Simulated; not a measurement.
## MgF2 (P4_2/mnm): Sn_Mg, q = +2

Aim: the structure, spin and electronic states of Sn_Mg in MgF2 (P4_2/mnm) with charge +2. The model is a cell of 72 host atoms with 1 Mg taken out and 1 Sn put in.

Method: plane-wave PAW DFT, PBEsol; relaxation and single points of a defect supercell at fixed charge in a uniform background.

## Step 1: Set-up

The cell holds 72 atoms: 23 Mg, 48 F and 1 Sn. Its edges and angles: a = 9.279 Å, b = 9.279 Å, c = 9.191 Å, α = 90.0°, β = 90.0°, γ = 90.0°. It derives from MgF2 (space group P4_2/mnm). Nearest the centre at fractional (0.500, 0.500, 0.667): Sn68 at 0.00 Å, F15 at 1.99 Å, F71 at 1.99 Å, F28 at 2.00 Å, F54 at 2.00 Å, F34 at 2.00 Å, F48 at 2.00 Å, Mg62 at 3.06 Å. The cell carries charge +2.

Structure file:

```xyz
72
Lattice="9.2787 0.0000 0.0000 0.0000 9.2787 0.0000 0.0000 0.0000 9.1909" Properties=species:S:1:pos:R:3 pbc="T T T"
Mg    2.3197    2.3197    1.5318
Mg    0.0000    0.0000    0.0000
F     3.2315    3.2315    0.0000
F     3.7276    0.9118    1.5318
F     1.4079    1.4079    0.0000
F     0.9118    3.7276    1.5318
Mg    2.3197    2.3197    4.5955
Mg    0.0000    0.0000    3.0636
F     3.2315    3.2315    3.0636
F     3.7276    0.9118    4.5955
F     1.4079    1.4079    3.0636
F     0.9118    3.7276    4.5955
Mg    2.3197    2.3197    7.6591
Mg    0.0000    0.0000    6.1273
F     3.2315    3.2315    6.1273
F     3.7276    0.9118    7.6591
F     1.4079    1.4079    6.1273
F     0.9118    3.7276    7.6591
Mg    2.3197    6.9591    1.5318
Mg    0.0000    4.6394    0.0000
F     3.2315    7.8709    0.0000
F     3.7276    5.5512    1.5318
F     1.4079    6.0472    0.0000
F     0.9118    8.3669    1.5318
Mg    2.3197    6.9591    4.5955
Mg    0.0000    4.6394    3.0636
F     3.2315    7.8709    3.0636
F     3.7276    5.5512    4.5955
F     1.4079    6.0472    3.0636
F     0.9118    8.3669    4.5955
Mg    2.3197    6.9591    7.6591
Mg    0.0000    4.6394    6.1273
F     3.2315    7.8709    6.1273
F     3.7276    5.5512    7.6591
F     1.4079    6.0472    6.1273
F     0.9118    8.3669    7.6591
Mg    6.9591    2.3197    1.5318
Mg    4.6394    0.0000    0.0000
F     7.8709    3.2315    0.0000
F     8.3669    0.9118    1.5318
F     6.0472    1.4079    0.0000
F     5.5512    3.7276    1.5318
Mg    6.9591    2.3197    4.5955
Mg    4.6394    0.0000    3.0636
F     7.8709    3.2315    3.0636
F     8.3669    0.9118    4.5955
F     6.0472    1.4079    3.0636
F     5.5512    3.7276    4.5955
Mg    6.9591    2.3197    7.6591
Mg    4.6394    0.0000    6.1273
F     7.8709    3.2315    6.1273
F     8.3669    0.9118    7.6591
F     6.0472    1.4079    6.1273
F     5.5512    3.7276    7.6591
Mg    6.9591    6.9591    1.5318
Mg    4.6394    4.6394    0.0000
F     7.8709    7.8709    0.0000
F     8.3669    5.5512    1.5318
F     6.0472    6.0472    0.0000
F     5.5512    8.3669    1.5318
Mg    6.9591    6.9591    4.5955
Mg    4.6394    4.6394    3.0636
F     7.8709    7.8709    3.0636
F     8.3669    5.5512    4.5955
F     6.0472    6.0472    3.0636
F     5.5512    8.3669    4.5955
Mg    6.9591    6.9591    7.6591
Sn    4.6394    4.6394    6.1273
F     7.8709    7.8709    6.1273
F     8.3669    5.5512    7.6591
F     6.0472    6.0472    6.1273
F     5.5512    8.3669    7.6591
```

Known beforehand: the electronic dielectric constant, (2.03, 2.03, 2.06), and the static one, (5.73, 5.73, 4.84), from a response run on this crystal (DFPT, PBEsol) at that run's own cell.

The cell's shortest repeat is 9.2 Å.

## Step 2: Relaxing the atoms, PBEsol

Random displacements of about 0.05 Å break the site symmetry at the start, so that the relaxation can reach a distorted minimum if there is one. Forces are taken at one point at (¼, ¼, ¼). The cell holds 2 electrons fewer than the neutral one, with a uniform background that keeps it neutral on the whole.

File qp2.relax/input.yaml:

```yaml
crystal:
  lattice:
    - [4.63936861, 0.0, 0.0]
    - [0.0, 4.63936861, 0.0]
    - [0.0, 0.0, 3.06364118]
  atoms:
    - { symbol: Mg, position: [0.5, 0.5, 0.5] }
    - { symbol: Mg, position: [0.0, 0.0, 0.0] }
    - { symbol: F, position: [0.69653738, 0.69653738, 0.0] }
    - { symbol: F, position: [0.80346262, 0.19653738, 0.5] }
    - { symbol: F, position: [0.30346262, 0.30346262, 0.0] }
    - { symbol: F, position: [0.19653738, 0.80346262, 0.5] }
  supercell: [2, 2, 3]
  defects: [{ substitution: { at: 67, symbol: Sn } }]
total_charge: 2
basis:
  ecutwfc: 420
  xc_grid: 2
hamiltonian:
  xc: pbesol
  pseudopotentials: { kind: paw, paw: { folder: soft_1 }, xc_functional: pbe }
kpoints:
  mp_grid: { grid: [1, 1, 1], shift: [0.25, 0.25, 0.25] }
scf:
  occupations: { method: fixed }
  max_iter: 80
output:
  forces: true
  charged_corrections: { epsilon: [2.03, 2.03, 2.06], static_epsilon: [5.73, 5.73, 4.84] }
relax:
  f_tol: 0.02
  max_steps: 80
  random_displacement: { amplitude: 0.05, seed: 8220 }
checkpoint:
  write: "../qp2.relax.run"
  compress: false
  write_wavefunctions: true
  write_every: 100000
```

Started as:

```bash
dft run input.yaml --threads 8 --pin off --max-ram 15073MiB --backend cpu --events-out ev --progress --plain --runs-dir out
```

Numbers of over 12 decimals in the logs are rounded to 6 here.

The program printed:

```text
[... repeated set-up lines and file paths are left out, and long positions are rounded to six places ...]
Engine: dft, x86_64-unknown-linux-gnu
Pseudopotentials: kind: paw
Pseudopotential: Mg, paw, valence charge 10, recommended cutoff 420 eV (normal), soft_1/Mg.paw
Pseudopotential: F, paw, valence charge 7, recommended cutoff 420 eV (normal), soft_1/F.paw
Pseudopotential: Sn, paw, valence charge 14, recommended cutoff 420 eV (normal), soft_1/Sn.paw
Functional definition: PBEsol
  exchange = pbesol_x
  correlation = pbesol_c
Crystal: 72 atoms, lattice volume = 791.292 Å³
Basis set: ecut = 420 eV, 15483 PW (Γ), exchange–correlation on 128×128×128 points (8 copies of the dense FFT grid, shifted against one another)
Bands: 361, of which v1, the nominal top of the filled ones, is band 289 counted from 1 (288 counted from 0)
Symmetry: 1 space group operations
k-points: 1
Non-local potential: Mg, projectors of the file, l = 0: 3, l = 1: 2, l = 2: 1
Non-local potential: F, projectors of the file, l = 0: 2, l = 1: 2, l = 2: 1
Non-local potential: Sn, projectors of the file, l = 0: 2, l = 1: 2, l = 2: 2, l = 3: 1
PAW form: soft (Blöchl's): semilocal exchange-correlation on the pseudo side does not see the compensation charge
PAW frozen core: Mg, regenerated for the run's functional, and the local potential with it (the file was generated under x = pbe(κ = 0.804, μ = 0.219515), c = pbe(β = 0.066725))
PAW frozen core: F, regenerated for the run's functional, and the local potential with it (the file was generated under x = pbe(κ = 0.804, μ = 0.219515), c = pbe(β = 0.066725))
PAW frozen core: Sn, regenerated for the run's functional, and the local potential with it (the file was generated under x = pbe(κ = 0.804, μ = 0.219515), c = pbe(β = 0.066725))
PAW one-centre angular grid: Mg, 110 points (default); XC on 64 Gauss nodes
PAW one-centre angular grid: F, 110 points (default); XC on 64 Gauss nodes
PAW one-centre angular grid: Sn, 590 points (default); XC on 64 Gauss nodes
Initial density: superposition of atomic densities (chi_scale 0.1, normalization cell, long waves kept (reshape's long-wave potential 0.14 eV rms))
Initial wavefunctions: pseudopotential atomic-orbital guess
Functional: x = pbesol(κ = 0.804, μ = 0.123457), c = pbesol(β = 0.046)
SCF iter   1: F=—  HF=-88501.604452 eV  |F-HF|=—  |Δ(HF+E_count)|=         —  Δρ=1.17e-1  dr2=7.57e1  ethr=3.10e-3  ⟨swp⟩=5.0  Hψ=1084  notcnv=0  defer=70
preconditioner: auto → Resta (q_TF=auto, 2.589 Å⁻¹)  ε∞=2.9  [insulator: Δε(μ)=4.538 eV  Ē_g=18.791 eV  n_scr=250 (ndim 8)  ℏωp=26.2 eV  f_vac=0.004  ε∞_Penn≈2.9]
SCF iter   2: F=—  HF=-88478.343134 eV  |F-HF|=—  |Δ(HF+E_count)|=    2.33e1  Δρ=5.05e-2  dr2=1.86e1  ethr=3.10e-3  ⟨swp⟩=3.0  Hψ=658  notcnv=0  defer=70
SCF iter   3: F=—  HF=-88474.018641 eV  |F-HF|=—  |Δ(HF+E_count)|=    4.32e0  Δρ=2.01e-2  dr2=3.21e0  ethr=3.10e-3  ⟨swp⟩=2.0  Hψ=655  notcnv=0  defer=68
SCF iter   4: F=—  HF=-88473.116653 eV  |F-HF|=—  |Δ(HF+E_count)|=   9.02e-1  Δρ=4.65e-3  dr2=2.03e-1  ethr=5.56e-4  ⟨swp⟩=2.0  Hψ=535  notcnv=0  defer=70
SCF iter   5: F=—  HF=-88473.110177 eV  |F-HF|=—  |Δ(HF+E_count)|=   6.48e-3  Δρ=1.47e-3  dr2=1.35e-2  ethr=3.51e-5  ⟨swp⟩=3.0  Hψ=586  notcnv=0  defer=70
SCF iter   6: F=—  HF=-88473.121215 eV  |F-HF|=—  |Δ(HF+E_count)|=   1.10e-2  Δρ=1.13e-3  dr2=5.32e-3  ethr=2.33e-6  ⟨swp⟩=3.0  Hψ=572  notcnv=0  defer=70
SCF iter   7: F=—  HF=-88473.121880 eV  |F-HF|=—  |Δ(HF+E_count)|=   6.65e-4  Δρ=1.61e-4  dr2=1.32e-4  ethr=9.21e-7  ⟨swp⟩=2.0  Hψ=493  notcnv=0  defer=70
SCF iter   8: F=—  HF=-88473.122040 eV  |F-HF|=—  |Δ(HF+E_count)|=   1.60e-4  Δρ=6.69e-5  dr2=2.14e-5  ethr=2.28e-8  ⟨swp⟩=2.0  Hψ=571  notcnv=0  defer=70
SCF iter   9: F=-88473.122057 eV  HF=-88473.122058 eV  |F-HF|=1.41e-6  |Δ(HF+E_count)|=   1.80e-5  Δρ=2.43e-5  dr2=2.61e-6  ethr=1.73e-9  ⟨swp⟩=4.0  Hψ=1015  notcnv=0
SCF 1 converged in 9 iterations: F = -88473.122057 eV  dr2 = 2.61e-6
  greatest PAW one-centre occupation: 1.000 electrons in one spin orbital (limit 2), on the Mg atom at site 54 (counted from 0), in its partial waves of l = 0
relax step   1: F+E_penalty+E_count = -88473.12205688 eV  Δ(F+E_penalty+E_count) = +0.000e0 eV  max|allowed force component| = 2.872e0 eV/Å  Δτ_max = 0.0000 Å  (9 SCF iters, dr2 threshold 1.00e-5 eV, accepted)
[... the SCF cycles and remarks between the steps are left out from here to the last step ...]
relax step   2: F+E_penalty+E_count = -88474.43601582 eV  Δ(F+E_penalty+E_count) = -1.314e0 eV  max|allowed force component| = 1.574e0 eV/Å  Δτ_max = 0.0817 Å  (6 SCF iters, dr2 threshold 1.00e-4 eV, accepted)
relax step   3: F+E_penalty+E_count = -88475.14688982 eV  Δ(F+E_penalty+E_count) = -7.109e-1 eV  max|allowed force component| = 2.073e-1 eV/Å  Δτ_max = 0.1072 Å  (6 SCF iters, dr2 threshold 1.00e-4 eV, accepted)
relax step   4: F+E_penalty+E_count = -88475.18623359 eV  Δ(F+E_penalty+E_count) = -3.934e-2 eV  max|allowed force component| = 2.882e-2 eV/Å  Δτ_max = 0.0269 Å  (6 SCF iters, dr2 threshold 2.69e-6 eV, accepted)
SCF iter   1: F=—  HF=-88475.185197 eV  |F-HF|=—  |Δ(HF+E_count)|=         —  Δρ=5.92e-4  dr2=1.23e-3  ethr=1.92e-6  ⟨swp⟩=4.0  Hψ=756  notcnv=0  defer=70
SCF iter   2: F=—  HF=-88475.184967 eV  |F-HF|=—  |Δ(HF+E_count)|=   2.31e-4  Δρ=3.08e-4  dr2=3.49e-4  ethr=2.13e-7  ⟨swp⟩=2.0  Hψ=404  notcnv=0  defer=69
SCF iter   3: F=—  HF=-88475.184926 eV  |F-HF|=—  |Δ(HF+E_count)|=   4.12e-5  Δρ=4.74e-5  dr2=9.76e-6  ethr=6.03e-8  ⟨swp⟩=2.0  Hψ=524  notcnv=0  defer=68
SCF iter   4: F=—  HF=-88475.186924 eV  |F-HF|=—  |Δ(HF+E_count)|=   2.00e-3  Δρ=1.81e-5  dr2=1.27e-6  ethr=1.69e-9  ⟨swp⟩=3.0  Hψ=552  notcnv=0  defer=68
SCF iter   5: F=—  HF=-88475.186924 eV  |F-HF|=—  |Δ(HF+E_count)|=   1.83e-7  Δρ=5.66e-6  dr2=1.45e-7  ethr=2.19e-10  ⟨swp⟩=3.0  Hψ=488  notcnv=0  defer=68
SCF iter   6: F=-88475.186924 eV  HF=-88475.186924 eV  |F-HF|=1.46e-8  |Δ(HF+E_count)|=   2.25e-8  Δρ=2.33e-6  dr2=2.83e-8  ethr=1.73e-11  ⟨swp⟩=4.0  Hψ=1058  notcnv=0
SCF 5 converged in 6 iterations: F = -88475.186924 eV  dr2 = 2.83e-8
relax step   5: F+E_penalty+E_count = -88475.18692428 eV  Δ(F+E_penalty+E_count) = -6.907e-4 eV  max|allowed force component| = 1.381e-3 eV/Å  Δτ_max = 0.0056 Å  (6 SCF iters, accepted)
NSCF: frozen V_eff on 1 k-points
the band table was solved once a step of the walk had ended and its energy, with any forces and stress, was formed, with the checks that follow a solve (1537 applications of the Hamiltonian). They found nothing against the state; [...]
SCF converged after 6 iterations
Free energy (F): -88475.186924 eV
Harris-Foulkes:  -88475.186924 eV  (|F-HF|=1.46e-8)
Internal energy: -88475.186924 eV  (E = F + TS)
E sigma→0 (E₀):  -88475.186924 eV
Fermi energy:    2.510366 eV
--- Per-component energies (eV) ---
  E_band       = -9592.014548
  E_kinetic    = 11326.358284
  E_local      = -65562.852490  (includes V_loc(G=0)·N_el)
  E_nonlocal   = 8835.893476
  E_hartree    = 23096.943667
  E_xc         = -4387.515780
  E_vxc        = -5586.508107  (∫ρ·V_xc dr)
  E_paw        = -20484.210883  (= ΣΔE_a)
  E_vpaw       = -4798.829462  (= ΣTr[D̂ρ^β])
  E_aug_tail   = 0.030371  (compensation charges beyond the density's cutoff)
  E_ewald      = -41303.509489
  E_core_change = 3.675921  (= ΣΔE_core)
  E_smearing   = -0.000000  (= −TS)
  E_closure    = 0.000000  (closes the sum)
  E_deformation_potential = 26.168798  (in the stress; not in F)
  Σ components = -88475.186924   (vs F -88475.186924, Δ=0.00e0)
--- Forces (eV/Å), atoms counted from 1 ---
  atom   1  Mg    -0.00038209     0.00003162     0.00015512
  atom   2  Mg    -0.00017876    -0.00029597    -0.00021277
  [... 12 atoms left out ...]
  atom  15  F      0.00138066     0.00055155    -0.00053729
  [... 12 atoms left out ...]
  atom  28  F     -0.00070268     0.00040672    -0.00010868
  [... 5 atoms left out ...]
  atom  34  F     -0.00031108     0.00084541     0.00021560
  atom  35  F     -0.00055233     0.00022693    -0.00015090
  [... 12 atoms left out ...]
  atom  48  F      0.00055958    -0.00075548    -0.00036119
  [... 5 atoms left out ...]
  atom  54  F      0.00080315    -0.00016189     0.00014195
  [... 1 atom left out ...]
  atom  56  Mg    -0.00025891    -0.00043811     0.00063793
  [... 5 atoms left out ...]
  atom  62  Mg     0.00002350    -0.00013220    -0.00000159
  [... 5 atoms left out ...]
  atom  68  Sn    -0.00042938     0.00031009    -0.00065239
  [... 2 atoms left out ...]
  atom  71  F     -0.00095542    -0.00105096     0.00000524
  [... 1 atom left out ...]
  max |Σ_I F_I| component: 1.56e-5 eV/Å
--- Charged-cell corrections in eV (Makov–Payne, q = +2.000 e, ε = [5.730, 5.730, 4.840]) ---
  F (periodic)     = -88475.186924  (uncorrected; the corrections below are reported, never added to it)
  E_corr1          = +1.627891  (monopole, q²α_M/2ε̄L, of the cell on which ε is isotropic)
  F Makov-Payne    = -88473.559033  (F + E_corr1; no measured alignment; for a localised charge, not one spread in a band: unchecked)
  no potential alignment in this run, which stands beside a crystal: run the host's input off dft write-host-input, and read the two finished runs by dft place-levels (neither reads a slab, a wire or a sheet, whose cell leaves a vacuum)
--- Band table (eV) ---
  k-point 0: bands = ["-68.4049", "-68.4022", "-67.9464", "-67.9463", [... 353 left out ...] "18.0401", "18.0481", "18.0808", "18.1324"]
--- Relaxed structure (5 steps of the walk, 5 accepted, 0 SCFs on fresh bases) ---
  F+E_penalty+E_count = -88475.18692428 eV   max|allowed force component| = 1.381e-3 eV/Å
  atoms:
    - { symbol: Mg, position: [0.250950, 0.251456, 0.167008] }
    - { symbol: Mg, position: [-0.000528, 4.818421442038143e-6, 0.003899] }
    [... 12 atoms left out ...]
    - { symbol: F, position: [0.349198, 0.349770, 0.667028] }
    [... 12 atoms left out ...]
    - { symbol: F, position: [0.402108, 0.597362, 0.502131] }
    [... 5 atoms left out ...]
    - { symbol: F, position: [0.402104, 0.597366, 0.831939] }
    - { symbol: F, position: [0.157316, 0.648595, 0.667040] }
    [... 12 atoms left out ...]
    - { symbol: F, position: [0.596827, 0.402601, 0.502133] }
    [... 5 atoms left out ...]
    - { symbol: F, position: [0.596835, 0.402598, 0.831937] }
    [... 1 atom left out ...]
    - { symbol: Mg, position: [0.499470, 0.500010, 0.011211] }
    [... 5 atoms left out ...]
    - { symbol: Mg, position: [0.499471, 0.499984, 0.322843] }
    [... 5 atoms left out ...]
    - { symbol: Sn, position: [0.499474, 0.499985, 0.667038] }
    [... 2 atoms left out ...]
    - { symbol: F, position: [0.649723, 0.650227, 0.667051] }
    [... 1 atom left out ...]
```

Wall time 22 s (8 threads of Intel Xeon at 2.60GHz (Ice Lake), shared host); peak memory 2 GiB.

The steps of the relaxation:

| step | energy less that of the first step (eV) | largest force component (eV/Å) |
| --- | --- | --- |
| 1 | 0.0000 | 2.8720 |
| 2 | -1.3140 | 1.5736 |
| 3 | -2.0248 | 0.2073 |
| 4 | -2.0642 | 0.0288 |
| 5 | -2.0649 | 0.0014 |

The atoms that moved most (Å, from the sites as typed, ahead of the random displacement, the mean shift of all atoms taken out):

| atom | dx | dy | dz | length |
| --- | --- | --- | --- | --- |
| Mg67 | 0.081 | 0.081 | 0.061 | 0.129 |
| Mg7 | -0.080 | -0.081 | -0.061 | 0.129 |
| Mg61 | 0.080 | 0.080 | -0.061 | 0.129 |
| Mg13 | -0.080 | -0.080 | 0.061 | 0.129 |
| Mg31 | -0.078 | 0.077 | 0.011 | 0.110 |
| Mg43 | 0.077 | -0.078 | -0.011 | 0.110 |
| Mg49 | 0.077 | -0.077 | 0.010 | 0.110 |
| Mg25 | -0.077 | 0.077 | -0.010 | 0.110 |

The largest force component ends at 0.0014 eV/Å, within the tolerance of 0.02 eV/Å. The energy fell by 2.06 eV, counted from the randomly displaced start.

Neighbours of Sn68 at the end:

| atom | distance (Å) |
| --- | --- |
| F71 | 1.972 |
| F15 | 1.972 |
| F54 | 1.982 |
| F48 | 1.982 |
| F34 | 1.982 |
| F28 | 1.982 |
| Mg56 | 3.163 |
| Mg62 | 3.163 |

[end of part 1 of 2]

[Logs are printed without paths, hosts, clocks, repeated set-up lines and the standing remarks that a program may print on its own settings, such as how far it seeks lower states.]

[Hosts, paths, dates, database ids (printed as entryN), source tags and the programs' standing remarks are cut or masked in the printed files.]

[A defect's name tells the site on which it was built; relaxed atoms can leave that site.]

[For some hosts the program warned that the k-mesh of the response run may be too coarse for force constants and the static dielectric constant; such warnings are not shown here.]
